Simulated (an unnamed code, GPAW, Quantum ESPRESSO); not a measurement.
**Angle-resolved view of monolayer AlCl3**

Aim: the bands that angle-resolved photoemission would see on monolayer AlCl3, and the vacuum level.

Main program and level: unnamed code, Quantum ESPRESSO 7.5 and GPAW 26.7.0; DFT, PBEsol, plane-wave PAW, default files, scalar-relativistic, in the first sound run; inputs show where later runs differ.

### 1. Starting point

The structure is monoclinic, space group C2/m (No. 12). Conventional cell: a = 5.914 Å, b = 10.234 Å, c = 6.148 Å, α = 90.00°, β = 108.25°, γ = 90.00°. Cl has 2 Al at 2.31 Å nearest. Nearest to Cl lie 2 Al at 2.31 Å. Nearest to Al lie 6 Cl at 2.31 Å. Farther neighbours and most contacts between anions are not listed.

### 2. The crystal that the slab is cut from

The crystal itself, as given and without relaxation, is the reference for what the surface changes.

The input, input.yaml:

```yaml
crystal:
  lattice:
    - [2.957, -5.117, 0.0]
    - [2.957, 5.117, 0.0]
    - [-1.9253310823, 0.0, 5.8387502279]
  atoms:
    - { symbol: Cl, position: [0.7853, 0.7853, 0.7737] }
    - { symbol: Cl, position: [0.2147, 0.2147, 0.2263] }
    - { symbol: Cl, position: [0.42689, 0.06951, 0.7752] }
    - { symbol: Cl, position: [0.93049, 0.57311, 0.2248] }
    - { symbol: Cl, position: [0.57311, 0.93049, 0.2248] }
    - { symbol: Cl, position: [0.06951, 0.42689, 0.7752] }
    - { symbol: Al, position: [0.1662, 0.8338, 0.0] }
    - { symbol: Al, position: [0.8338, 0.1662, 0.0] }
kpoints:
  mp_grid: { grid: [6, 6, 4] }
scf:
  occupations: { method: fermi_dirac, width: 0.02 }
  n_extra_bands: 4
hamiltonian:
  xc: pbesol
  pseudopotentials: { kind: paw }
output:
  forces: true
  stress: true
```

Launch:

```bash
dft run input.yaml --threads 8 --pin off --max-ram 14336MiB --backend cpu --events-out ev --progress --plain --runs-dir out
```

Numbers of over 12 decimals in the logs are rounded to 6 here.

What it wrote:

```text
scf.n_extra_bands = 4 over 24 filled bands (N_el = 48.0): the run solves 28 bands
Engine: dft, aarch64-unknown-linux-gnu
Pseudopotentials: kind: paw
Pseudopotential: Cl, paw, valence charge 7, recommended cutoff 420 eV (normal), Cl.paw
Pseudopotential: Al, paw, valence charge 3, recommended cutoff 420 eV (normal), Al.paw
Functional definition: PBEsol
  exchange = pbesol_x
  correlation = pbesol_c
Crystal: 8 atoms, lattice volume = 176.692 Å³
Basis set: ecut = 420 eV, 3431 PW (Γ), exchange–correlation on 80×80×90 points (8 copies of the dense FFT grid, shifted against one another)
Bands: 28, of which v1, the nominal top of the filled ones, is band 24 counted from 1 (23 counted from 0)
Symmetry: 4 space group operations
Space group: C2/m (ITA 12), of the structure as read, at distance tolerance 5.6e-5 Å
k-points: 47 of 144
Non-local potential: Cl, projectors of the file, l = 0: 2, l = 1: 2, l = 2: 2
Non-local potential: Al, projectors of the file, l = 0: 2, l = 1: 2, l = 2: 1
PAW form: soft (Blöchl's): semilocal exchange-correlation on the pseudo side does not see the compensation charge
PAW frozen core: Cl, regenerated for the run's functional, and the local potential with it (the file was generated under x = pbe(κ = 0.804, μ = 0.219515), c = pbe(β = 0.066725))
PAW frozen core: Al, regenerated for the run's functional, and the local potential with it (the file was generated under x = pbe(κ = 0.804, μ = 0.219515), c = pbe(β = 0.066725))
PAW one-centre angular grid: Cl, 110 points (default); XC on 64 Gauss nodes
PAW one-centre angular grid: Al, 110 points (default); XC on 64 Gauss nodes
Initial density: superposition of atomic densities (neutral atoms: chi_scale 0, normalization atom), corrected by the library's trained network
Initial wavefunctions: pseudopotential atomic-orbital guess
Functional: x = pbesol(κ = 0.804, μ = 0.123457), c = pbesol(β = 0.046)
SCF iter   1: F=—  HF=-7426.243601 eV  |F-HF|=—  |Δ(HF+E_count)|=         —  Δρ=4.08e-3  dr2=3.88e-2  ethr=1.77e-3  ⟨swp⟩=10.8  Hψ=8047  notcnv=0
preconditioner: auto → Resta (q_TF=auto, 2.196 Å⁻¹)  ε∞=3.8  [insulator: Δε(μ)=5.084 eV  Ē_g=11.593 eV  σ=0.020 eV  W_gap=1.00  n_scr=32 (ndim 8)  ℏωp=19.4 eV  f_vac=0.036  D(μ)=0.00/eV (n_scr^D=0)  ε∞_Penn≈3.8]
SCF iter   2: F=—  HF=-7426.234206 eV  |F-HF|=—  |Δ(HF+E_count)|=   9.39e-3  Δρ=1.73e-3  dr2=6.08e-3  ethr=8.08e-5  ⟨swp⟩=3.6  Hψ=2981  notcnv=0
SCF iter   3: F=—  HF=-7426.233344 eV  |F-HF|=—  |Δ(HF+E_count)|=   8.62e-4  Δρ=4.04e-4  dr2=2.23e-4  ethr=1.27e-5  ⟨swp⟩=2.0  Hψ=2322  notcnv=0
SCF iter   4: F=—  HF=-7426.233422 eV  |F-HF|=—  |Δ(HF+E_count)|=   7.80e-5  Δρ=1.40e-4  dr2=6.00e-5  ethr=4.65e-7  ⟨swp⟩=2.0  Hψ=2163  notcnv=0
SCF iter   5: F=—  HF=-7426.233437 eV  |F-HF|=—  |Δ(HF+E_count)|=   1.50e-5  Δρ=3.67e-5  dr2=3.61e-6  ethr=1.25e-7  ⟨swp⟩=2.0  Hψ=2092  notcnv=0
SCF iter   6: F=—  HF=-7426.233439 eV  |F-HF|=—  |Δ(HF+E_count)|=   1.61e-6  Δρ=9.52e-6  dr2=3.03e-7  ethr=7.53e-9  ⟨swp⟩=2.0  Hψ=2149  notcnv=0
SCF iter   7: F=-7426.233439 eV  HF=-7426.233439 eV  |F-HF|=6.58e-10  |Δ(HF+E_count)|=   6.85e-8  Δρ=2.19e-6  dr2=1.63e-8  ethr=2.08e-10  ⟨swp⟩=4.0  Hψ=4888  notcnv=0
SCF 1 converged in 7 iterations: F = -7426.233439 eV  dr2 = 1.63e-8
  greatest PAW one-centre occupation: 0.907 electrons in one spin orbital (limit 2), on the Cl atom at site 1 (counted from 0), in its partial waves of l = 0
SCF converged after 7 iterations
Free energy (F): -7426.233439 eV
Harris-Foulkes:  -7426.233439 eV  (|F-HF|=6.58e-10)
Internal energy: -7426.233439 eV  (E = F + TS)
E sigma→0 (E₀):  -7426.233439 eV
Fermi energy:    4.712359 eV
--- Per-component energies (eV) ---
  E_band       = -135.561277
  E_kinetic    = 1019.116532
  E_local      = -1569.613175  (includes V_loc(G=0)·N_el)
  E_nonlocal   = 191.896783
  E_hartree    = 501.316765
  E_xc         = -716.675505
  E_vxc        = -789.465997  (∫ρ·V_xc dr)
  E_paw        = -4759.445135  (= ΣΔE_a)
  E_vpaw       = 9.871321  (= ΣTr[D̂ρ^β])
  E_aug_tail   = 0.000559  (compensation charges beyond the density's cutoff)
  E_ewald      = -2093.339134
  E_core_change = 0.508871  (= ΣΔE_core)
  E_smearing   = -0.000000  (= −TS)
  E_closure    = -0.000000  (closes the sum)
  Σ components = -7426.233439   (vs F -7426.233439, Δ=0.00e0)
--- Forces (eV/Å), atoms counted from 1 ---
  atom   1  Cl    -0.05281002     0.00000000    -0.11656675
  atom   2  Cl     0.05281002     0.00000000     0.11656675
  atom   3  Cl     0.01862035     0.02608150    -0.08904950
  atom   4  Cl    -0.01862035     0.02608150     0.08904950
  atom   5  Cl    -0.01862035    -0.02608150     0.08904950
  atom   6  Cl     0.01862035    -0.02608150    -0.08904950
  atom   7  Al     0.00000000    -0.05195112     0.00000000
  atom   8  Al     0.00000000     0.05195112     0.00000000
  max |Σ_I F_I| component: 1.39e-17 eV/Å
--- Stress (GPa, compression-positive) ---
        0.720732       0.000000       0.045694
        0.000000       0.802766       0.000000
        0.045695       0.000000       1.416783
  P = ⅓ Tr σ = 0.9801 GPa (9.801 kbar)
```

Elapsed: 1.4 s, on 8 threads of Arm Neoverse V2, shared host; peak memory 0.67 GiB.

In the SCF lines HF is the Harris–Foulkes energy and dr2 the Hartree energy of the density residual, in eV; the loop may stop once dr2 is under the threshold and the program's other checks hold. Hψ counts applications of the Hamiltonian.

This step gave:

```yaml
free_energy: -7426.2334 eV
fermi_energy: 4.712 eV
gap_by_band_count: 5.152 eV
symmetry_operations: 4
pressure: 0.9801 GPa
```

The largest force, 0.13 eV/Å, shows that the atoms would still move at this level, mesh and basis.

### 3. Relaxation

System of this step: AlCl3. The cell holds 8 atoms: 6 Cl and 2 Al. Its edges and angles: a = 5.910 Å, b = 5.910 Å, c = 17.643 Å, α = 90.0°, β = 90.0°, γ = 120.0°. It derives from AlCl3. How the cell was made: sheets cut from a layered crystal; 1 sheet. Regions: L1, 3 atoms (3 Cl); L2, 2 atoms (2 Al); L3, 3 atoms (3 Cl). Vacuum lies along c.

Levels and vacuum steps follow bond lengths, so the atoms are relaxed first. A dispersion term is on.

The input, input.yaml:

```yaml
crystal:
  lattice:
    - [5.909952453, 0.0, 0.0]
    - [-2.950927294, 5.120504478, 0.0]
    - [0.0, 0.0, 17.6426183531]
  atoms:
    - { symbol: Cl, position: [0.81547215, 0.81547215, 0.574893032] }
    - { symbol: Cl, position: [0.531750482, 0.174370482, 0.574396613] }
    - { symbol: Cl, position: [0.174370482, 0.531750482, 0.574396613] }
    - { symbol: Al, position: [0.840645201, 0.508245201, 0.5] }
    - { symbol: Al, position: [0.508245201, 0.840645201, 0.5] }
    - { symbol: Cl, position: [0.17451992, 0.81713992, 0.425603387] }
    - { symbol: Cl, position: [0.81713992, 0.17451992, 0.425603387] }
    - { symbol: Cl, position: [0.533418252, 0.533418252, 0.425106968] }
kpoints:
  mp_grid: { grid: [3, 3, 1] }
scf:
  occupations: { method: fermi_dirac, width: 0.02 }
  n_extra_bands: 8
hamiltonian:
  xc: pbesol
  pseudopotentials: { kind: paw }
  dispersion: d3bj
output:
  forces: true
  write_potential: true
  volumetric_format: []
relax:
  f_tol: 0.03
  max_steps: 45
```

What it wrote:

```text
[...]
Crystal: 8 atoms, lattice volume = 533.900 Å³
Basis set: ecut = 420 eV, 10363 PW (Γ), exchange–correlation on 80×80×240 points (8 copies of the dense FFT grid, shifted against one another)
Bands: 32, of which v1, the nominal top of the filled ones, is band 24 counted from 1 (23 counted from 0)
Symmetry: 4 space group operations
[...]
k-points: 4 of 9
[...]
SCF iter   1: F=—  HF=-7427.150125 eV  |F-HF|=—  |Δ(HF+E_count)|=         —  Δρ=2.44e-3  dr2=4.42e-2  ethr=1.77e-3  ⟨swp⟩=11.8  Hψ=906  notcnv=0
[...]
SCF iter   6: F=-7427.138678 eV  HF=-7427.138678 eV  |F-HF|=2.41e-8  |Δ(HF+E_count)|=   8.37e-7  Δρ=2.86e-6  dr2=4.71e-8  ethr=1.04e-9  ⟨swp⟩=8.0  Hψ=986  notcnv=0
SCF 1 converged in 6 iterations: F = -7427.138678 eV  dr2 = 4.71e-8
[...]
relax step   1: F+E_penalty+E_count = -7427.13867784 eV  Δ(F+E_penalty+E_count) = +0.000e0 eV  max|allowed force component| = 1.162e-1 eV/Å  Δτ_max = 0.0000 Å  (6 SCF iters, dr2 threshold 2.25e-5 eV, accepted)
[...]
iter 1 solved again at ethr=2.99e-6 eV; its pass at ethr=3.10e-3 eV (dr2=1.44e-3 eV) is discarded
[...]
SCF iter   5: F=-7427.142691 eV  HF=-7427.142691 eV  |F-HF|=2.79e-8  |Δ(HF+E_count)|=   1.17e-7  Δρ=3.12e-6  dr2=6.96e-8  ethr=2.08e-10  ⟨swp⟩=10.0  Hψ=964  notcnv=0
SCF 2 converged in 5 iterations: F = -7427.142691 eV  dr2 = 6.96e-8
relax step   2: F+E_penalty+E_count = -7427.14269098 eV  Δ(F+E_penalty+E_count) = -4.013e-3 eV  max|allowed force component| = 3.062e-2 eV/Å  Δτ_max = 0.0176 Å  (5 SCF iters, accepted)
SCF iter   1: F=—  HF=-7427.143025 eV  |F-HF|=—  |Δ(HF+E_count)|=         —  Δρ=1.63e-4  dr2=8.42e-5  ethr=3.77e-6  ⟨swp⟩=3.0  Hψ=294  notcnv=0  defer=15
[...]
SCF iter   4: F=-7427.143086 eV  HF=-7427.143086 eV  |F-HF|=6.09e-9  |Δ(HF+E_count)|=   2.19e-7  Δρ=3.59e-6  dr2=4.61e-8  ethr=2.08e-10  ⟨swp⟩=8.0  Hψ=974  notcnv=0
SCF 3 converged in 4 iterations: F = -7427.143086 eV  dr2 = 4.61e-8
relax step   3: F+E_penalty+E_count = -7427.14308589 eV  Δ(F+E_penalty+E_count) = -3.949e-4 eV  max|allowed force component| = 1.482e-2 eV/Å  Δτ_max = 0.0065 Å  (4 SCF iters, accepted)
NSCF: frozen V_eff on 4 k-points
the band table was solved once a step of the walk had ended and its energy, with any forces and stress, was formed, with the checks that follow a solve (917 applications of the Hamiltonian). They found nothing against the state; the energy, forces and stress were not computed again (output.eigenvalues in the input reference)
SCF converged after 4 iterations
Free energy (F): -7427.143086 eV
[...]
Internal energy: -7427.143086 eV  (E = F + TS)
E sigma→0 (E₀):  -7427.143086 eV
Fermi energy:    -1.829324 eV
[...]
--- Forces (eV/Å), atoms counted from 1 ---
  atom   1  Cl     0.00322305     0.00557739     0.00056698
  atom   2  Cl    -0.00259169    -0.00082446    -0.00071964
  atom   3  Cl     0.00057974    -0.00265715    -0.00071964
  atom   4  Al     0.01482331    -0.00856606    -0.00000000
  atom   5  Al    -0.01482331     0.00856606     0.00000000
  atom   6  Cl    -0.00057974     0.00265715     0.00071964
  atom   7  Cl     0.00259169     0.00082446     0.00071964
  atom   8  Cl    -0.00322305    -0.00557739    -0.00056698
  max |Σ_I F_I| component: 4.34e-19 eV/Å
--- Band table (eV) ---
  k-point 0: bands = [... 20 lower, -4.7778, -4.7714, -4.6619, -4.6590, 0.9904, 1.1398, 2.5568, 2.9981, ... 4 higher]
  k-point 1: bands = [... 20 lower, -5.1055, -4.8974, -4.8292, -4.7402, 1.0478, 1.5562, 3.0742, 3.2402, ... 4 higher]
  k-point 2: bands = [... 20 lower, -5.2122, -4.9258, -4.7179, -4.7134, 1.0915, 1.0929, 2.9506, 2.9513, ... 4 higher]
  k-point 3: bands = [... 20 lower, -5.1086, -4.9009, -4.8313, -4.7382, 1.0508, 1.5539, 3.0744, 3.2377, ... 4 higher]
--- Relaxed structure (3 steps of the walk, 3 accepted, 0 SCFs on fresh bases) ---
  F+E_penalty+E_count = -7427.14308589 eV   max|allowed force component| = 1.482e-2 eV/Å
  atoms:
    - { symbol: Cl, position: [0.816240, 0.816240, 0.575305] }
    - { symbol: Cl, position: [0.532364, 0.174508, 0.575201] }
    - { symbol: Cl, position: [0.174508, 0.532364, 0.575201] }
    - { symbol: Al, position: [0.841002, 0.507888, 0.5] }
    - { symbol: Al, position: [0.507888, 0.841002, 0.5] }
    - { symbol: Cl, position: [0.174383, 0.816526, 0.424799] }
    - { symbol: Cl, position: [0.816526, 0.174383, 0.424799] }
    - { symbol: Cl, position: [0.532651, 0.532651, 0.424695] }
```

Wall time 2 s (8 threads); peak memory 0.73 GiB.

Step by step:

```csv
step,energy less that of the first step (eV),largest force component (eV/Å)
1,0.0000,0.1162
2,-0.0040,0.0306
3,-0.0044,0.0148
```

The run keeps the 4 symmetry operations that it works with, so distortions that break them were not tested.

The atoms that moved most (Å):

```csv
atom,dx,dy,dz,length
Cl3,-0.001,0.003,0.014,0.015
Cl2,0.003,0.001,0.014,0.015
Cl7,-0.003,-0.001,-0.014,0.015
Cl6,0.001,-0.003,-0.014,0.015
Cl8,-0.002,-0.004,-0.007,0.009
Cl1,0.002,0.004,0.007,0.009
```

A gap read on the k-mesh alone can miss the band edges.

Numbers from this step:

| Item | Value |
| --- | --- |
| free energy | -7427.1431 eV |
| Fermi energy | -1.829 eV |
| gap on the k-mesh | 5.649 eV |
| ionisation potential, upper face | 7.917 eV |
| upper vacuum level less the lowest empty level (Kohn–Sham affinity) | 2.268 eV |
| ionisation potential, lower face | 7.917 eV |

The relaxation ends 0.6 meV an atom lower, with a largest force component of 0.015 eV/Å.

### 4. Layer-resolved bands, DOS and potential

The main run: bands along the zone's path, the projected DOS and the planar potential.

The input, input.yaml:

```yaml
crystal:
  lattice:
    - [5.9099524533, 2.0e-10, 0.0]
    - [-2.950927294, 5.1205044777, 0.0]
    - [0.0, 0.0, 17.6426183531]
  atoms:
    - { symbol: Cl, position: [0.8162397929, 0.8162397929, 0.575305317] }
    - { symbol: Cl, position: [0.5323641942, 0.1745078925, 0.5752007765] }
    - { symbol: Cl, position: [0.1745078925, 0.5323641942, 0.5752007765] }
    - { symbol: Al, position: [0.8410024697, 0.5078879323, 0.5] }
    - { symbol: Al, position: [0.5078879323, 0.8410024697, 0.5] }
    - { symbol: Cl, position: [0.1743825095, 0.8165262078, 0.4247992235] }
    - { symbol: Cl, position: [0.8165262078, 0.1743825095, 0.4247992235] }
    - { symbol: Cl, position: [0.5326506091, 0.5326506091, 0.424694683] }
kpoints:
  mp_grid: { grid: [6, 6, 1] }
scf:
  occupations: { method: fermi_dirac, width: 0.02 }
  n_extra_bands: 8
hamiltonian:
  xc: pbesol
  pseudopotentials: { kind: paw }
output:
  forces: true
  write_potential: true
  volumetric_format: []
  efg: { contact_densities: true }
  dos:
    projected: true
    de: 0.05
    e_range: [-30, 12]
    method: { smearing: { sigma: 0.12, scheme: gaussian } }
  eigenstates:
    kpoints:
      - [0.33333333, 0.33333333, 0.0]
      - [0.31666667, 0.31666667, 0.0]
      - [0.3, 0.3, 0.0]
      - [0.28333333, 0.28333333, 0.0]
      - [0.26666667, 0.26666667, 0.0]
      - [0.25, 0.25, 0.0]
      # [... 40 more points ...]
      - [0.36666667, 0.26666667, 0.0]
      - [0.35, 0.3, 0.0]
    e_range: [-8.0, 6.0]
    unfold:
      supercell_matrix: [[1, 0, 0], [0, 1, 0], [0, 0, 1]]
      layers:
        axis: 3
        edges: [0.198383, 0.443954, 0.462802, 0.537198, 0.556046, 0.801617]
```

What it wrote:

```text
[...]
Crystal: 8 atoms, lattice volume = 533.900 Å³
Basis set: ecut = 420 eV, 10363 PW (Γ), exchange–correlation on 80×80×240 points (8 copies of the dense FFT grid, shifted against one another)
Bands: 32, of which v1, the nominal top of the filled ones, is band 24 counted from 1 (23 counted from 0)
Symmetry: 4 space group operations
[...]
k-points: 13 of 36
[...]
SCF iter   1: F=—  HF=-7426.257307 eV  |F-HF|=—  |Δ(HF+E_count)|=         —  Δρ=2.44e-3  dr2=4.48e-2  ethr=1.77e-3  ⟨swp⟩=13.6  Hψ=3022  notcnv=0
[...]
SCF iter   6: F=-7426.245865 eV  HF=-7426.245865 eV  |F-HF|=1.02e-8  |Δ(HF+E_count)|=   9.01e-7  Δρ=2.72e-6  dr2=4.81e-8  ethr=2.08e-10  ⟨swp⟩=21.2  Hψ=3987  notcnv=0
SCF 1 converged in 6 iterations: F = -7426.245865 eV  dr2 = 4.81e-8
[...]
SCF converged after 6 iterations
Free energy (F): -7426.245865 eV
[...]
Internal energy: -7426.245865 eV  (E = F + TS)
E sigma→0 (E₀):  -7426.245865 eV
Fermi energy:    -1.839196 eV
[...]
--- Forces (eV/Å), atoms counted from 1 ---
  atom   1  Cl     0.00163060     0.00282171     0.02463039
  atom   2  Cl     0.00060395    -0.00080729     0.02332049
  atom   3  Cl    -0.00100102     0.00012018     0.02332049
  atom   4  Al     0.01479808    -0.00855148    -0.00000000
  atom   5  Al    -0.01479808     0.00855148     0.00000000
  atom   6  Cl     0.00100102    -0.00012018    -0.02332049
  atom   7  Cl    -0.00060395     0.00080729    -0.02332049
  atom   8  Cl    -0.00163060    -0.00282171    -0.02463039
  max |Σ_I F_I| component: 1.73e-18 eV/Å
--- PAW observables at the nuclei: V_zz in 10²¹ V/m², potentials from the cell's mean, atoms counted from 1 ---
  atom   1  Cl V_zz =   -11.929712   η = 0.5968   by run symmetry: allowed
            electrostatic potential = -1766.097036 V   contact ρ = 24018.117036 e/Å³
  atom   2  Cl V_zz =   -11.919585   η = 0.6067   by run symmetry: allowed
            electrostatic potential = -1766.103807 V   contact ρ = 24018.115268 e/Å³
  atom   3  Cl V_zz =   -11.919585   η = 0.6067   by run symmetry: allowed
            electrostatic potential = -1766.103807 V   contact ρ = 24018.115268 e/Å³
  atom   4  Al V_zz =    +0.022873   η = 0.1765   by run symmetry: allowed
            electrostatic potential = -1216.132101 V   contact ρ = 10038.198668 e/Å³
  atom   5  Al V_zz =    +0.022873   η = 0.1765   by run symmetry: allowed
            electrostatic potential = -1216.132101 V   contact ρ = 10038.198668 e/Å³
  atom   6  Cl V_zz =   -11.919585   η = 0.6067   by run symmetry: allowed
            electrostatic potential = -1766.103807 V   contact ρ = 24018.115268 e/Å³
  atom   7  Cl V_zz =   -11.919585   η = 0.6067   by run symmetry: allowed
            electrostatic potential = -1766.103807 V   contact ρ = 24018.115268 e/Å³
  atom   8  Cl V_zz =   -11.929712   η = 0.5968   by run symmetry: allowed
            electrostatic potential = -1766.097036 V   contact ρ = 24018.117036 e/Å³
--- Band table (eV; the first three rows and the last of 13) ---
  k-point 0: bands = [... 20 lower, -4.7781, -4.7717, -4.6622, -4.6593, 0.9902, 1.1396, 2.5565, 2.9953, ... 4 higher]
  k-point 1: bands = [... 20 lower, -5.0944, -4.8787, -4.7565, -4.6656, 1.0519, 1.3514, 2.8706, 2.9485, ... 4 higher]
  k-point 2: bands = [... 20 lower, -5.1057, -4.8977, -4.8295, -4.7405, 1.0476, 1.5559, 3.0735, 3.2398, ... 4 higher]
  k-point 12: bands = [... 20 lower, -5.1710, -5.0901, -4.8865, -4.6184, 0.9338, 1.6052, 3.2016, 3.2917, ... 4 higher]
```

Wall time 7.5 s (8 threads); peak memory 1.3 GiB.

This step gave:

| Item | Value |
| --- | --- |
| free energy | -7426.2459 eV |
| Fermi energy | -1.839 eV |
| gap on the k-mesh | 5.549 eV |
| zero of energy | valence-band maximum |
| share of occupied states in no projected shell | 0.0081 of the occupied states in the window |
| ionisation potential, upper face | 7.877 eV |
| upper vacuum level less the lowest empty level (Kohn–Sham affinity) | 2.328 eV |
| ionisation potential, lower face | 7.877 eV |

A(k,E), total over k along the path and E. Zero: valence-band maximum.

Values in eV⁻¹, 12 rows by 16 columns, each cell a mean:
```
3.35 3.31 3.27 3.27 3.18 2.94 2.83 2.87 3.04 3.36 3.57 3.63 3.79 3.61 3.37 3.35
0.69 0.64 0.67 0.80 0.86 1.04 1.13 1.10 0.91 0.77 0.70 0.67 0.68 0.62 0.61 0.69
1.49 1.47 1.44 1.41 1.44 1.48 1.50 1.49 1.46 1.39 1.32 1.27 1.25 1.34 1.45 1.49
0.19 0.18 0.17 0.16 0.17 0.19 0.21 0.20 0.18 0.17 0.16 0.18 0.19 0.19 0.19 0.20
0.10 0.09 0.09 0.09 0.09 0.10 0.10 0.10 0.09 0.09 0.09 0.09 0.09 0.09 0.09 0.10
0.12 0.11 0.11 0.11 0.12 0.12 0.12 0.12 0.12 0.11 0.11 0.11 0.11 0.11 0.11 0.12
0.27 0.27 0.26 0.26 0.27 0.29 0.30 0.30 0.28 0.27 0.26 0.26 0.26 0.26 0.27 0.27
2.85 2.81 2.77 2.81 3.00 3.27 3.35 3.33 3.12 2.86 2.79 2.71 2.66 2.72 2.81 2.85
4.55 4.67 5.00 5.16 5.12 4.86 4.70 4.77 5.04 5.19 5.16 5.17 5.16 4.96 4.67 4.55
3.23 3.14 2.72 2.30 1.97 1.68 1.56 1.61 1.82 2.13 2.41 2.64 2.68 2.85 3.12 3.23
2.54 2.53 2.62 2.81 2.96 3.25 3.45 3.37 3.08 2.87 2.71 2.53 2.55 2.55 2.54 2.54
1.68 1.62 1.45 1.29 1.10 1.07 1.05 1.06 1.09 1.16 1.36 1.47 1.53 1.57 1.64 1.68
```
Columns: k along the path (Å⁻¹) from 0 to 1.68; rows upwards: E (eV) from -4.92 to 8.48.

(Part 1 of 8 ends here.)

[Logs are printed without paths, hosts, clocks, repeated set-up lines and the standing remarks that a program may print on its own settings, such as how far it seeks lower states.]

[Hosts, paths, dates, database ids (printed as entryN), source tags and the programs' standing remarks are cut or masked in the printed files.]

[Maps of the electrostatic potential energy from the unnamed code leave out the sawtooth potential of an applied field or a dipole correction, so their vacuum need not be flat; work functions include it.]
